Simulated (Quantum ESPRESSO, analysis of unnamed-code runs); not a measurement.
# Vibrations at H_O in HfSiO4 (I4_1/amd) from displaced atoms (Quantum ESPRESSO), part 2 of 2

Aim: the highest vibrational modes at H_O in HfSiO4 (I4_1/amd), charge 0, from forces under small displacements. Model: a cell of 48 host atoms with 1 O taken out and 1 H put in.

Quantum ESPRESSO 7.5; Quantum ESPRESSO plane-wave DFT, PBE, GBRV 1.5 PBE potentials; relaxation and finite-displacement force constants of a defect supercell.

So far: Set-up; Relaxation.

### Step 2. Relaxation (continued)

Level of this step: Quantum ESPRESSO plane-wave DFT, PBE, GBRV 1.5 PBE potentials; relaxation of all atoms of a defect supercell at fixed charge in a uniform background (Quantum ESPRESSO).

The steps of the relaxation (22 of 29):

| step | energy less that of the first step (eV) |
| --- | --- |
| 0 | 0.0000 |
| 1 | -0.3720 |
| 3 | -0.5465 |
| 4 | -0.5783 |
| 5 | -0.6044 |
| 7 | -0.6235 |
| 8 | -0.6290 |
| 9 | -0.6330 |
| 11 | -0.6364 |
| 12 | -0.6373 |
| 13 | -0.6380 |
| 15 | -0.6394 |
| 16 | -0.6402 |
| 17 | -0.6415 |
| 19 | -0.6449 |
| 20 | -0.6462 |
| 21 | -0.6481 |
| 23 | -0.6497 |
| 24 | -0.6501 |
| 25 | -0.6505 |
| 27 | -0.6508 |
| 28 | -0.6508 |

The atoms that moved most (Å):

| atom | dx | dy | dz | length |
| --- | --- | --- | --- | --- |
| H23 | 0.020 | -0.020 | -0.211 | 0.213 |
| O28 | 0.144 | 0.002 | -0.029 | 0.147 |
| Si12 | 0.120 | 0.037 | 0.063 | 0.140 |
| O37 | -0.092 | -0.002 | 0.068 | 0.115 |
| O44 | -0.072 | -0.015 | 0.062 | 0.096 |
| Hf7 | -0.019 | 0.020 | -0.061 | 0.067 |
| O17 | 0.058 | 0.017 | 0.008 | 0.061 |
| O42 | -0.038 | 0.012 | -0.044 | 0.060 |

First to last step the energy falls by 0.651 eV; the largest move, 0.21 Å, is that of H23.

### Step 3. Displaced atoms

Forces at +u and −u give one row of force constants by a central difference; the threshold is tighter, since small differences of forces are read.

4 atoms, the light atom and those nearest to it (Hf3, Hf7, Si12 and H23) are moved by ±0.015 Å along x, y and z, one at a time: 24 runs. The first:

File pw.in:

```
&CONTROL
  calculation = 'scf'
  prefix = 'pwscf'
  outdir = './tmp'
  pseudo_dir = './pseudo'
  tprnfor = .true.
  disk_io = 'low'
/
&SYSTEM
  ibrav = 0
  nat = 48
  ntyp = 4
  ecutwfc = 45
  ecutrho = 360
  nbnd = 166
  occupations = 'smearing'
  smearing = 'fd'
  degauss = 0.00073499
  nspin = 2
  starting_magnetization(1) = 0.0417
  starting_magnetization(2) = 0.125
  starting_magnetization(3) = 0.0833
  starting_magnetization(4) = 0.5
  tot_magnetization = 1
  nosym = .true.
/
&ELECTRONS
  conv_thr = 1d-09
  electron_maxstep = 100
  mixing_beta = 0.3
  startingpot = 'file'
  startingwfc = 'file'
/
ATOMIC_SPECIES
Hf   178.4900 hf_pbe_v1.uspp.F.UPF
Si    28.0850 si_pbe_v1.uspp.F.UPF
O     15.9990 o_pbe_v1.2.uspp.F.UPF
H      1.0080 h_pbe_v1.4.uspp.F.UPF
CELL_PARAMETERS angstrom
   0.0000000000    6.6353332703    6.0065271898
   6.6353332703    0.0000000000    6.0065271898
   6.6353332703    6.6353332703    0.0000000000
ATOMIC_POSITIONS crystal
Hf    -0.0035425531    0.0034383983    0.0030743823
Hf     0.2512423420    0.2527300764    0.2467721429
Hf     0.4926436418    0.4993084726    0.5068307590
[... 3 atom lines left out ...]
Hf     0.6203890902    0.1197279941    0.3790464373
[... 4 atom lines left out ...]
Si     0.8736640513    0.3883403960    0.1262688590
[... 10 atom lines left out ...]
H      0.6735340998    0.3623796593    0.3248533809
[... 4 atom lines left out ...]
O      0.8644017902    0.2013265639    0.1353430884
[... 5 atom lines left out ...]
O      0.4305723353    0.2478814493    0.5688731722
[... 13 atom lines left out ...]
O      0.9972035650    0.1875192070    0.4963957351
K_POINTS gamma
```

Command:

```console
OMP_NUM_THREADS=1 mpirun -n 4 pw.x -in pw.in > pw.out
```

What it wrote:

```text
[shortened: banners, details of potentials and solvers, and blank lines are left out]
[banner, memory and clock lines left out]
     gamma-point specific algorithms are used
     one sub-group per band group will be used
     bravais-lattice index     =            0
     lattice parameter (alat)  =      16.9134  a.u.
     unit-cell volume          =    3569.2381 (a.u.)^3
     number of atoms/cell      =           48
     number of atomic types    =            4
     number of electrons       =       315.00 (up: 158.00, down: 157.00)
     number of Kohn-Sham states=          166
     kinetic-energy cutoff     =      45.0000  Ry
     charge density cutoff     =     360.0000  Ry
     scf convergence threshold =      1.0E-09
     mixing beta               =       0.3000
     number of iterations used =            8  plain     mixing
     Exchange-correlation=  SLA  PW   PBX  PBC
                           (   1   4   3   4   0   0   0)
     crystal axes: (cart. coord. in units of alat)
[...]
total energy              =   -2357.15071191 Ry
     estimated scf accuracy    <       0.04460926 Ry
     total magnetization       =     1.00 Bohr mag/cell
[...]
iteration # 11     ecut=    45.00 Ry     beta= 0.30
[...]
k = 0.0000 0.0000 0.0000 (  9065 PWs)   bands (ev):
   -52.8803 -52.8350 -52.7509 -52.7505 -52.6952 -52.6738 -52.6725 -52.4672
[...]
k = 0.0000 0.0000 0.0000 (  9065 PWs)   bands (ev):
   -52.8772 -52.8082 -52.7475 -52.7469 -52.6954 -52.6650 -52.6635 -52.4075
[...]
the spin up/dw Fermi energies are    12.4474    9.8303 ev
!    total energy              =   -2357.15186072 Ry
     estimated scf accuracy    <          3.4E-10 Ry
[...]
total magnetization       =     1.00 Bohr mag/cell
     absolute magnetization    =     1.07 Bohr mag/cell
     convergence has been achieved in  11 iterations
     Forces acting on atoms (cartesian axes, Ry/au):
     atom    1 type  1   force =     0.00080313    0.00000150   -0.00010226
[...]
Total force =     0.011930     Total SCF correction =     0.000034
```

Force on H23 when it is itself moved (eV/Å):

| move | Fx | Fy | Fz |
| --- | --- | --- | --- |
| −x | 0.0934 | 0.0002 | -0.0051 |
| +x | -0.0819 | -0.0001 | 0.0101 |
| −y | 0.0058 | 0.0157 | 0.0026 |
| +y | 0.0055 | -0.0155 | 0.0031 |
| −z | -0.0017 | -0.0002 | 0.0327 |
| +z | 0.0136 | 0.0004 | -0.0247 |

### Step 4. The modes

The force constants among the moved atoms are symmetrised, corrected on the diagonal by the sum over all atoms, weighted by the masses and diagonalised.

Frequencies (cm⁻¹): 142, 159, 173, 179, 182, 185, 389, 515, 539, 601, 742, 1264.

The highest, neighbours within 1.3 cm⁻¹ together:

| mode (cm⁻¹) | modes | mostly on | share |
| --- | --- | --- | --- |
| 1264 | 1 | H23 | 1.00 |
| 742 | 1 | H23 | 0.81 |
| 601 | 1 | Si12 | 0.87 |
| 539 | 1 | H23 | 0.67 |
| 515 | 1 | Si12 | 0.68 |
| 389 | 1 | Si12 | 0.92 |
| 185 | 1 | Hf7 | 0.87 |
| 182 | 1 | 2 Hf atoms | 0.99 |

With one mass changed (modes that lie mostly on that atom and can be followed):

| atom | new mass (u) | mode (cm⁻¹) | with the new mass (cm⁻¹) | old over new |
| --- | --- | --- | --- | --- |
| H23 | 2.014 | 1264 | 895 | 1.412 |

### Step 5. What came out

```json
{"atoms displaced": "4", "highest modes": "1264, 742, 601, 539 cm⁻¹", "highest mode lies on": "H23, share 1.00"}
```

In words: The highest mode lies at 1264 cm⁻¹, with a share of 1.00 on H23. In the relaxed cell the nearest neighbours of H23 are Si12 at 1.78 Å, Hf3 at 2.12 Å and Hf7 at 2.17 Å. Whether the electrons beyond those of H⁺ bind to the hydrogen or fill the cell's lowest conduction state wasn't tested here. A mass of 2.01 u on H23 moves the 1264 cm⁻¹ mode to 895 cm⁻¹, a ratio of 1.412 against 1.414 for the atom alone on a fixed wall. The host's spectrum isn't part of this session; modes inside it are discrete here only because the other atoms are held. Limits: harmonic modes at zero temperature, one cell at the zone centre, and PBE's own bond lengths, which move frequencies by a few per cent; hydrogen in a bridge or a short hydrogen bond is strongly anharmonic, and modes on the outer displaced atoms depend on the cut.

[Logs are printed without paths, hosts, clocks, repeated set-up lines and the standing remarks that a program may print on its own settings, such as how far it seeks lower states.]

[Hosts, paths, dates, database ids (printed as entryN), source tags and the programs' standing remarks are cut or masked in the printed files.]
